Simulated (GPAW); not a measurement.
# A GW chain in GPAW: NaYS2 (R-3m)

Wanted: ground state, empty states, screening and self-energy for NaYS2 (R-3m).

Calculated with GPAW 26.7.0; LDA and many-body steps on it, plane waves.

Most raw output is cut from this account.

### 1. Set-up

It takes space group R-3m (No. 166, trigonal). The conventional cell has a = 3.960 Å, b = 3.960 Å, c = 19.867 Å, α = 90.00°, β = 90.00°, γ = 120.00°. Nearest to Na lie 6 S at 2.91 Å. Nearest to Y lie 6 S at 2.74 Å. S has 3 Y at 2.74 Å and 3 Na at 2.91 Å nearest. Farther neighbours and most contacts between anions are not listed.

Coordinates:

```cif
data_structure
_symmetry_space_group_name_H-M 'P 1'
_symmetry_Int_Tables_number 1
_cell_length_a 7.0060
_cell_length_b 7.0060
_cell_length_c 7.0060
_cell_angle_alpha 32.836
_cell_angle_beta 32.836
_cell_angle_gamma 32.836
_cell_volume 89.95
loop_
_atom_site_label
_atom_site_type_symbol
_atom_site_fract_x
_atom_site_fract_y
_atom_site_fract_z
_atom_site_occupancy
Na1 Na 0.00000 0.00000 0.00000 1
Y2 Y 0.50000 0.50000 0.50000 1
S3 S 0.24260 0.24260 0.24260 1
S4 S 0.75740 0.75740 0.75740 1
```

The cell and positions come from the Crystallography Open Database and are kept as given unless a step says otherwise.

### 2. Ground state

This step: GPAW 26.7.0; DFT, LDA, plane waves, PAW.

The ground-state density comes first.

run.py

```python
import json
import numpy as np
from gpaw.mpi import world
from ase import Atoms
from gpaw import GPAW, PW, FermiDirac

atoms = Atoms(['Na', 'Y', 'S', 'S'],
    cell=[[1.9802000000, 1.1432690030, 6.6223333333],
      [-1.9802000000, 1.1432690030, 6.6223333333],
      [0.0000000000, -2.2865380061, 6.6223333333]],
    scaled_positions=[[0.0000000000, 0.0000000000, 0.0000000000],
      [0.5000000000, 0.5000000000, 0.5000000000],
      [0.2426000000, 0.2426000000, 0.2426000000],
      [0.7574000000, 0.7574000000, 0.7574000000]],
    pbc=(True, True, True))
calc = GPAW(mode=PW(450),
    xc='LDA',
    kpts={'size': (8, 8, 8), 'gamma': True},
    occupations=FermiDirac(0.001),
    nbands=-8,
    convergence={'density': 1e-6, 'bands': -3},
    maxiter=100,
    txt='gs.txt')
atoms.calc = calc
res = {'energy': atoms.get_potential_energy()}
kpts = calc.get_ibz_k_points()
res['kpts'] = kpts
res['eigenvalues'] = [calc.get_eigenvalues(kpt=k) for k in range(len(kpts))]
res['n_electrons'] = calc.get_number_of_electrons()
calc.write('gs.gpw')

if world.rank == 0:
    with open('result.json', 'w') as f:
        json.dump(res, f, default=lambda x: x.tolist())
```

Started as:

```sh
$ mpirun -n 4 gpaw python run.py
```

Run time: 31 s. Hardware: 4 MPI ranks of Arm Neoverse V2, shared host; peak memory 0.86 GiB; 2.1 min of CPU time.

This step gave:

* total energy: -23.70 eV
* gap: 2.109 eV
* k of the valence top: 0, 0, 0
* k of the conduction bottom: 0.5, 0.5, 0
* least direct gap: 2.931 eV

The gap is indirect, with the least direct gap 0.82 eV higher.

### 3. Empty states on the mesh, 4×4×4 mesh, 214 bands

The sums over transitions need many empty states on a uniform mesh; this step solves for them.

run.py

```python
import json
import numpy as np
from gpaw.mpi import world
from gpaw import GPAW

calc = GPAW('gs.gpw').fixed_density(kpts={'size': (4, 4, 4), 'gamma': True},
    parallel={'domain': 1, 'band': 1},
    txt='nscf.txt')
calc.diagonalize_full_hamiltonian(nbands=214)
calc.write('full.gpw', mode='all')
res = {}
kpts = calc.get_ibz_k_points()
res['kpts'] = kpts
res['eigenvalues'] = [calc.get_eigenvalues(kpt=k) for k in range(len(kpts))]
res['n_electrons'] = calc.get_number_of_electrons()

if world.rank == 0:
    with open('result.json', 'w') as f:
        json.dump(res, f, default=lambda x: x.tolist())
```

Started as:

```sh
$ mpirun -n 4 gpaw python run.py
```

Wall time 42 s (4 MPI ranks); peak memory 2.1 GiB.

This step gave:

- gap: 2.109 eV
- k of the valence top: 0, 0, 0
- k of the conduction bottom: 0.5, 0.5, 0
- least direct gap: 2.931 eV
- k points computed: 13
- lowest point of the top converged band, above the valence top: 89.0631 eV

On this mesh the gap is 2.109 eV.

### 4. Screening and self-energy, 4×4×4 mesh, 94 bands, screening to 60 eV

G0W0 replaces the xc potential by the self-energy, built once from these orbitals. Only a window of levels is corrected, while the sums run over the empty bands that the input names.

This step: G0W0 on LDA, plane waves, PAW.

run.py

```python
import json
import numpy as np
from gpaw.mpi import world
from gpaw.response.g0w0 import G0W0

gw = G0W0('full.gpw',
    filename='gw',
    kpts=[0, 10],
    bands=(13, 17),
    ecut=60,
    nbands=94,
    integrate_gamma='WS',
    ppa=True)
gw.calculate()
res = {mode: {k: v for k, v in r.items() if k != 'sigma_eskwn'}
       for mode, r in gw.all_results.items()}

if world.rank == 0:
    with open('result.json', 'w') as f:
        json.dump(res, f, default=lambda x: x.tolist())
```

Started as:

```sh
$ mpirun -n 4 gpaw python run.py
```

It took 1.9 min on 4 MPI ranks; peak memory 2.1 GiB; 7.7 min of CPU time.

This step gave:

| Property | Result |
| --- | --- |
| G0W0 gap on the points computed | 3.554 eV |
| least direct G0W0 gap on the computed points | 4.507 eV |
| Z at the valence top | 0.7869 |
| Z at the conduction bottom | 0.8158 |
| starting gap on the mesh | 2.109 eV |
| k of the valence top | 0, 0, 0 |
| k of the conduction bottom | 0.5, 0.5, 0 |

The gap on the mesh goes from 2.11 eV to 3.55 eV, a correction of +1.44 eV.

Limits: finite bands, cutoff and mesh; no spin-orbit coupling. v1 is the top filled band, c1 the lowest empty one. Levels before and after the correction, in eV, zero at the valence-band top of each column:

```
           conduction bottom  valence top
Kohn-Sham               2.11         0.00
     G0W0               3.55         0.00
```

|  | level | energy (eV) |
| --- | --- | --- |
| Kohn-Sham | Γ v2-v1 | 0.000 |
| Kohn-Sham | Γ c1-c2 | 3.357 |
| Kohn-Sham | (0.5 0.5 0) v2 | -0.870 |
| Kohn-Sham | (0.5 0.5 0) v1 | -0.822 |
| Kohn-Sham | (0.5 0.5 0) c1 | 2.109 |
| Kohn-Sham | (0.5 0.5 0) c2 | 5.069 |
| G0W0 | Γ v2-v1 | 0.000 |
| G0W0 | Γ c1-c2 | 5.183 |
| G0W0 | (0.5 0.5 0) v2 | -1.002 |
| G0W0 | (0.5 0.5 0) v1 | -0.953 |
| G0W0 | (0.5 0.5 0) c1 | 3.554 |
| G0W0 | (0.5 0.5 0) c2 | 6.959 |

### 5. Where the time went

Times are wall times on 4 MPI ranks of Arm Neoverse V2, shared host, good to a factor of about two.

```
                     step     time  share  memory (GiB)
             ground state     31 s   17 %          0.86
 empty states on the mesh     42 s   22 %           2.1
screening and self-energy  1.9 min   61 %           2.1
```

### 6. Summary of results

* LDA gap: 2.11 eV, indirect
* G0W0 gap on the mesh: 3.55 eV
* GW settings: 4×4×4 mesh, 94 bands, screening to 60 eV, Godby-Needs plasmon pole
* known limits: not at the basis limit; no spin-orbit coupling

In words: G0W0 moves the gap on the mesh from 2.11 eV to 3.55 eV (+1.44 eV), with Z of 0.79 and 0.82 at the edges. Only 2 of the mesh's irreducible points were corrected, so a valley elsewhere could overtake. The dearest step here is «screening and self-energy». Bands and cutoff are finite, so the gap is not at the basis limit. The miss can reach some tenths of an eV and take either sign; the mesh is an error of its own. These stock PAW sets were not made for GW. In the G0W0 run levels were corrected at 2 k points alone, so a gap called «on the mesh» is the least over those, and an edge elsewhere would be missed. The many-body steps are scalar-relativistic: spin-orbit coupling is not in them.

[Paths, hosts, dates, memory and timing lines, banners, echoed tables and standing remarks are left out of the program output.]

[Logs are printed without paths, hosts, clocks, repeated set-up lines and the standing remarks that a program may print on its own settings, such as how far it seeks lower states.]

[Runs of the session that timed out or met a known fault of the program may be left out.]

[Hosts, paths, dates, database ids (printed as entryN), source tags and the programs' standing remarks are cut or masked in the printed files.]
